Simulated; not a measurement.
# Bands by layer and vacuum level of the (110) face of bcc V (8-atom slab), part 2 of 3

How far below the vacuum do the levels of the (110) face of bcc V (8-atom slab) lie, and where along the normal do they sit?

DFT, PBEsol, plane-wave PAW, default files, scalar-relativistic.

So far. Step 2 (The crystal that the slab is cut from): At this lattice the functional leaves a pressure of -11.4 GPa, which narrows the bands against the functional's own equilibrium. The starting moments died away, so the state found is non-magnetic. Step 3 (Relaxation): Moves this large partly reflect the lattice, which isn't this functional's own: the parent crystal stands at -11.4 GPa.

### 4. Bands by layer

The main run: bands along the zone's path, each state's share in the top and middle regions, the DOS and the planar potential.

Input file input.yaml:

```yaml
crystal:
  lattice:
    - [2.6229311405, 0.0, 0.0]
    - [-3.4972415207, 2.4729231946, 0.0]
    - [0.0, 0.0, 28.9913001573]
  atoms:
    - { symbol: V, position: [0.0, 0.0, 0.7408535393], spin: 2.0 }
    - { symbol: V, position: [0.0, 0.5, 0.6756269465], spin: 2.0 }
    - { symbol: V, position: [0.0, 0.0, 0.6050612387], spin: 2.0 }
    - { symbol: V, position: [0.0, 0.5, 0.536935465], spin: 2.0 }
    - { symbol: V, position: [0.0, 0.0, 0.463064535], spin: 2.0 }
    - { symbol: V, position: [0.0, 0.5, 0.3949387613], spin: 2.0 }
    - { symbol: V, position: [0.0, 0.0, 0.3243730535], spin: 2.0 }
    - { symbol: V, position: [0.0, 0.5, 0.2591464607], spin: 2.0 }
magnetization:
  spin_polarized: true
kpoints:
  mp_grid: { grid: [24, 24, 1] }
scf:
  occupations: { method: fermi_dirac, width: 0.05 }
  n_extra_bands: 8
hamiltonian:
  xc: pbesol
  pseudopotentials: { kind: paw }
output:
  forces: true
  write_potential: true
  volumetric_format: []
  efg: { contact_densities: true }
  dos:
    projected: true
    de: 0.05
    e_range: [-30, 12]
    method: { smearing: { sigma: 0.15, scheme: gaussian } }
  eigenstates:
    kpoints:
      - [0.5, 0.0, 0.0]
      - [0.45833333, 0.0, 0.0]
      - [0.41666667, 0.0, 0.0]
      - [0.375, 0.0, 0.0]
      - [0.33333333, 0.0, 0.0]
      - [0.29166667, 0.0, 0.0]
      # [... 32 more points ...]
      - [0.05, 0.05, 0.0]
      - [0.025, 0.025, 0.0]
    e_range: [-8.0, 4.0]
    unfold:
      supercell_matrix: [[1, 0, 0], [0, 1, 0], [0, 0, 1]]
      layers:
        axis: 3
        edges: [0.121174, 0.359656, 0.39949, 0.60051, 0.640344, 0.878826]
```

Command:

```console
dft run input.yaml --threads 4 --pin off --max-ram 12288MiB --backend cpu --events-out ev --progress --plain --runs-dir out
```

Numbers of over 12 decimals in the logs are rounded to 6 here.

What it wrote:

```text
[...]
Crystal: 8 atoms, lattice volume = 188.046 Å³
Basis set: ecut = 420 eV, 3707 PW (Γ), exchange–correlation on 36×60×400 points (8 copies of the dense FFT grid, shifted against one another)
Bands: 60, of which v1, the nominal top of the filled ones, is band 52 counted from 1 (51 counted from 0)
Symmetry: 8 space group operations
[...]
k-points: 157 of 576
[...]
Starting moments: Σ|m| = 16 μB on 8 of 8 sites
[...]
SCF iter   1: F=—  HF=-23087.702044 eV  |F-HF|=—  |Δ(HF+E_count)|=         —  Δρ=1.27e-1 (↑1.27e-1 ↓7.89e-2)  dr2=8.81e1  dr2_m=1.67e1  M=1.755 μB ∫|m|=2.041 μB  β_m=0.30  ethr=3.10e-3  ⟨swp⟩=7.0  Hψ=98347  notcnv=0
[...]
SCF iter  17: F=-23080.162882 eV  HF=-23080.162882 eV  |F-HF|=1.35e-9  |Δ(HF+E_count)|=  1.96e-10  Δρ=5.31e-7 (↑3.38e-7 ↓5.31e-7)  dr2=1.86e-9  dr2_m=6.08e-11  M=0.000 μB ∫|m|=0.000 μB  ethr=6.91e-12  ⟨swp⟩=8.9  Hψ=139167  notcnv=0
SCF 1 converged in 17 iterations: F = -23080.162882 eV  dr2 = 1.86e-9
[...]
SCF converged after 17 iterations
Magnetization: 0.0000 μB (52.0000 up, 52.0000 down)
Absolute magnetization: 0.0000 μB (∫|ρ↑−ρ↓|, with the PAW one-centre terms)
[...]
Per-site moments (μB) at R_I (Å): [(-2.5886541594455454e-6, 0.999336), (4.575246121389949e-6, 0.999336), (6.068572919421485e-6, 1.026628), (4.38148920606386e-7, 1.026628), (4.3814892069176566e-7, 1.026628), (6.0685729194540795e-6, 1.026628), (4.575246121438778e-6, 0.999336), (-2.5886541594394468e-6, 0.999336)]
Free energy (F): -23080.162882 eV
[...]
Internal energy: -23080.055275 eV  (E = F + TS)
E sigma→0 (E₀):  -23080.109078 eV
Entropy (-TS):   -0.107608 eV (-13.451 meV/atom)
Fermi energy:    7.507429 eV
[...]
--- Forces (eV/Å), atoms counted from 1 ---
  atom   1  V     -0.00000000     0.00000000     0.00352714
  atom   2  V     -0.00000000     0.00000000     0.01350690
  atom   3  V     -0.00000000     0.00000000     0.00149476
  atom   4  V      0.00000000    -0.00000000    -0.31362074
  atom   5  V     -0.00000000     0.00000000     0.31362074
  atom   6  V      0.00000000     0.00000000    -0.00149476
  atom   7  V      0.00000000    -0.00000000    -0.01350690
  atom   8  V      0.00000000    -0.00000000    -0.00352714
  max |Σ_I F_I| component: 9.11e-18 eV/Å
--- PAW observables at the nuclei: V_zz in 10²¹ V/m², potentials from the cell's mean, atoms counted from 1 ---
  atom   1  V  V_zz =    -3.558648   η = 0.9436   by run symmetry: allowed
            electrostatic potential = -2688.123128 V   contact ρ = 65848.240841 e/Å³   contact ρ_s (e/Å³): all electrons -0.000005, valence -0.000009
  atom   2  V  V_zz =    +1.583357   η = 0.1486   by run symmetry: allowed
[...]
atom   3  V  V_zz =    +1.315599   η = 0.9025   by run symmetry: allowed
[...]
atom   4  V  V_zz =    -0.569025   η = 0.0455   by run symmetry: allowed
[...]
atom   5  V  V_zz =    -0.569025   η = 0.0455   by run symmetry: allowed
[...]
atom   6  V  V_zz =    +1.315599   η = 0.9025   by run symmetry: allowed
[...]
atom   7  V  V_zz =    +1.583357   η = 0.1486   by run symmetry: allowed
[...]
atom   8  V  V_zz =    -3.558648   η = 0.9436   by run symmetry: allowed
[...]
--- Band table (eV; the first three rows and the last of 314) ---
  k-point 0 ↑: bands = [... 48 lower, 7.6018, 7.6614, 7.7336, 7.9382, 7.9423, 7.9609, 8.0904, 8.1761, ... 4 higher]
  k-point 1 ↑: bands = [... 48 lower, 7.5771, 7.5932, 7.7773, 7.8919, 7.9414, 7.9750, 8.0920, 8.1050, ... 4 higher]
  k-point 2 ↑: bands = [... 48 lower, 7.5590, 7.5595, 7.7985, 7.8175, 7.8994, 7.9580, 7.9955, 8.1663, ... 4 higher]
  k-point 156 ↓: bands = [... 48 lower, 7.0781, 7.5837, 8.0427, 8.8626, 9.2086, 9.2337, 9.2420, 9.4557, ... 4 higher]
```

Elapsed: 4 min, on 4 threads of Intel Xeon at 2.50GHz (Skylake/Cascade Lake), shared host; peak memory 2.5 GiB; 15 min of CPU time.

Numbers from this step:

* free energy: -23080.1629 eV
* energy at zero smearing: -23080.1091 eV
* smearing term TS: 0.1076 eV
* zero of energy: Fermi level
* share of occupied states in no projected shell: 0.0256 of the occupied states in the window
* DOS at the Fermi level: 13.05 states/eV/cell
* work function, upper face: 4.728 eV
* work function, lower face: 4.728 eV

A(k,E), total, spin up over k along the path and E. Zero: Fermi level.

Ten even steps from '_' (0.0 eV⁻¹) to '@' (13.4 eV⁻¹), each cell a mean:
```
....::....--++**++..__::::::__::::::::....__..==****--__::::
..::::======**####--::::::::::----::----==::--++####++::--..
......::==++++++++%%##--::--==--::::::==++****++++++##@@==--
::::::++++++==--==**%%==--++##--::::--==++%%**==--==++%%**--
..::++++**++--::----++@@@@@@%%++==----++++++++--::----==%%@@
--==**@@%%==----------::----==++----******++==--------==::::
..--####++--________....____::--::--====----::..______....__
--++**--::..______..::::..::::++====****--::--________::::..
++**==::..::______::::::------==**####**++::::..____..::::--
**++__......::__..::::--====++::::--::__::::..::____::..::==
--..____..__::--::..::====--..::::::______::....----....====
________......::..__....________..________..__............__
____________....__..::______________________..__......::____
__________....__....________________________....____....____
______________..__..________________________..__....__..____
__________....__....__________________________..____..______
____________......____________________________........______
____________......____________________________......________
______________..________________________________....________
____________________________________________________________
____________________________________________________________
____________________________________________________________
```
Columns: k along the path (Å⁻¹) from 0 to 7.81 (not evenly spaced); rows upwards: E (eV) from -7.7 to 0.772.

A(k,E), total, spin dn over k along the path and E. Zero: Fermi level.

Ten even steps from '_' (0.0 eV⁻¹) to '@' (13.4 eV⁻¹), each cell a mean:
```
....::....--++**++..__::::::__::::::::....__..==****--__::::
..::::======**####--::::::::::----::----==::--++####++::--..
......::==++++++++%%##--::--==--::::::==++****++++++##@@==--
::::::++++++==--==**%%==--++##--::::--==++%%**==--==++%%**--
..::++++**++--::----++@@@@@@%%++==----++++++++--::----==%%@@
--==**@@%%==----------::----==++----******++==--------==::::
..--####++--________....____::--::--====----::..______....__
--++**--::..______..::::..::::++====****--::--________::::..
++**==::..::______::::::------==**####**++::::..____..::::--
**++__......::__..::::--====++::::--::__::::..::____::..::==
--..____..__::--::..::====--..::::::______::....----....====
________......::..__....________..________..__............__
____________....__..::______________________..__......::____
__________....__....________________________....____....____
______________..__..________________________..__....__..____
__________....__....__________________________..____..______
____________......____________________________........______
____________......____________________________......________
______________..________________________________....________
____________________________________________________________
____________________________________________________________
____________________________________________________________
```
Columns: k along the path (Å⁻¹) from 0 to 7.81 (not evenly spaced); rows upwards: E (eV) from -7.7 to 0.772.

A(k,E), top over k along the path and E. Zero: Fermi level.

Ten even steps from '0' (0.01 eV⁻¹) to '9' (6.60 eV⁻¹), each cell a mean:
```
124223656202220134211015564022
113644676422222343555235775232
111345555773334422255665556843
222665555785357321236965556963
125564222359998443245553223489
346774444442225643665444444422
137864100110002333443321000110
357321000122122433564330000221
674213000223433468864221001234
750111201223445233102212002234
310011223124331222000212222134
000011122110000000000111221110
000000111110000000000010111200
000001101100000000000011011100
000000110100000000000010111000
000001101100000000000001111000
000000111000000000000001111000
000000111000000000000000110000
000000010000000000000000100000
000000000000000000000000000000
000000000000000000000000000000
000000000000000000000000000000
```
Columns: k along the path (Å⁻¹) from 0 to 7.81 (not evenly spaced); rows upwards: E (eV) from -7.7 to 0.772.

A(k,E), middle over k along the path and E. Zero: Fermi level.

Values in eV⁻¹, 12 rows by 16 columns, each cell a mean:
```
1.8 1.2 2.4 5.1 5.3 1.7 2.2 1.8 2.2 1.4 2.0 1.6 4.1 6.3 1.8 2.5
2.3 2.4 4.3 5.0 5.3 7.2 3.3 4.8 3.2 3.2 3.9 6.1 5.6 4.3 8.0 3.7
2.8 6.4 6.7 3.3 3.1 5.2 6.9 6.9 4.4 3.5 6.0 6.1 3.8 2.9 4.2 6.9
3.1 7.5 4.4 1.0 0.7 1.8 1.0 1.8 2.9 3.0 4.2 3.3 1.3 0.7 1.5 1.2
5.5 3.6 1.8 0.9 0.7 1.9 3.0 3.0 5.1 6.6 5.5 2.3 1.3 0.3 1.9 2.5
3.8 0.5 1.4 2.1 2.2 1.9 3.9 3.7 2.3 1.9 0.6 2.0 1.8 2.4 1.4 3.8
0.3 0.1 1.1 1.1 1.1 1.6 0.4 0.3 0.8 0.5 0.1 1.0 1.0 1.2 1.6 0.7
0.1 0.1 0.8 1.0 1.0 0.9 0.1 0.1 0.1 0.1 0.1 0.4 1.1 1.0 1.1 0.1
0.1 0.0 0.3 1.1 1.1 0.4 0.1 0.0 0.1 0.0 0.0 0.1 1.1 1.0 0.8 0.1
0.0 0.0 0.1 1.0 1.1 0.1 0.0 0.0 0.0 0.0 0.0 0.0 0.9 1.1 0.3 0.0
0.0 0.0 0.0 0.6 0.6 0.0 0.0 0.0 0.0 0.0 0.0 0.0 0.3 1.0 0.1 0.0
0.0 0.0 0.0 0.1 0.1 0.0 0.0 0.0 0.0 0.0 0.0 0.0 0.0 0.1 0.0 0.0
```
Columns: k along the path (Å⁻¹) from 0 to 7.81 (not evenly spaced); rows upwards: E (eV) from -7.7 to 0.772.

Peaks of A(k,E) at the labelled points: for each region the eleven nearest the zero at most, each over 6 % of that point's highest, and the highest may be left out; weight and spread sum the levels within three half widths or 0.3 eV, so near peaks share levels. Peaks of the spectral function, the first 40 of 112 rows:

```tsv
point	weight on	E (eV)	A (1/eV)	weight near the peak	rms spread of levels (eV)
(½,0)	total	-2.36	15.38	10	0.141
(½,0)	total	-2.02	9.284	4	0.122
(½,0)	total	-1.38	9.877	6	0.096
(½,0)	total	-1.2	14.77	6	0.096
(½,0)	total	-0.58	9.167	4	0.079
(½,0)	total	-0.44	9.146	4	0.079
(½,0)	total	0.08	7.416	2	0
(½,0)	total	0.54	7.232	2	0
(½,0)	top	-2.56	4.995	2.06	0.098
(½,0)	top	-2.02	2.011	0.79	0.122
(½,0)	top	-1.2	3.999	1.505	0.089
(½,0)	top	-0.58	2.468	1.064	0.079
(½,0)	top	-0.44	2.358	1.064	0.079
(½,0)	top	0.08	1.478	0.383	0
(½,0)	top	0.54	1.491	0.403	0
(½,0)	middle	-2.02	3.958	1.728	0.122
(½,0)	middle	-1.4	3.835	1.946	0.102
(½,0)	middle	-1.2	4.212	1.946	0.102
(½,0)	middle	-0.58	3.667	1.519	0.078
(½,0)	middle	-0.46	3.278	1.519	0.078
(½,0)	middle	0.08	3.243	0.891	0
(½,0)	middle	0.54	3.464	0.988	0
Γ	total	-3.38	11.85	6	0.109
Γ	total	-1.32	13.41	4	0.022
Γ	total	-1	9.153	6	0.229
Γ	total	-0.74	9.258	4	0.136
Γ	total	-0.38	16.01	6	0.093
Γ	total	-0.18	12.81	10	0.205
Γ	total	0.12	23.33	8	0.062
Γ	total	0.44	26.08	14	0.168
Γ	top	-3.42	2.747	1.448	0.091
Γ	top	-1.32	4.533	1.403	0.022
Γ	top	-1.02	2.012	1.451	0.219
Γ	top	-0.72	1.757	0.651	0.134
Γ	top	-0.38	6.354	2.208	0.077
Γ	top	0.12	5.86	2.08	0.066
Γ	top	0.44	6.396	3.068	0.149
Γ	top	0.76	3.209	1.586	0.157
Γ	middle	-3.32	5.467	2.215	0.096
Γ	middle	-1.32	2.461	0.628	0.019
```

* holds the states left over by the projection beside any projected weight of its own. The DOS by E, zero at the Fermi level; read off at these points; values in states/eV/cell:

```tsv
E (eV)	total	V 3d	V 4s	V 4p*
-8.32	0	0	0	0
-7.92	0	0	0	0
-7.62	0	0	0	0
-7.22	0	0	0	0
-6.92	2.9e-5	0	2.8e-5	0
-6.53	0.112	7.9e-5	0.111	9.8e-4
-6.22	0.289	8.4e-4	0.284	0.00416
-5.83	0.493	0.00449	0.477	0.0110
-5.53	0.598	0.0116	0.570	0.0166
-5.12	0.777	0.0283	0.723	0.0258
-4.72	0.973	0.0667	0.871	0.0358
-4.42	1.21	0.115	1.05	0.0468
-4.03	1.53	0.247	1.22	0.0598
-3.73	1.91	0.451	1.39	0.0716
-3.33	3.98	2.02	1.86	0.0997
-3.02	7.26	4.97	2.15	0.142
-2.62	9.63	7.56	1.86	0.215
-2.42	11.7	9.63	1.76	0.284
-2.23	10.5	8.87	1.31	0.280
-1.93	7.32	6.53	0.544	0.243
-1.52	7.02	6.60	0.182	0.238
-1.23	15.4	14.6	0.278	0.507
-1.12	15.7	14.9	0.286	0.491
-0.82	14.5	13.5	0.532	0.516
-0.53	15.6	13.8	1.11	0.767
-0.42	16.7	14.5	1.34	0.842
-0.12	14.1	12.3	1.10	0.752
-0.03	13.3	11.5	1.01	0.757
0.17	11.0	9.44	0.820	0.699
0.57	5.99	4.92	0.491	0.583
```

[end of part 2 of 3]

[Logs are printed without paths, hosts, clocks, repeated set-up lines and the standing remarks that a program may print on its own settings, such as how far it seeks lower states.]

[Hosts, paths, dates, database ids (printed as entryN), source tags and the programs' standing remarks are cut or masked in the printed files.]

[Maps of the electrostatic potential energy from the program leave out the sawtooth potential of an applied field or a dipole correction, so their vacuum need not be flat; work functions include it.]
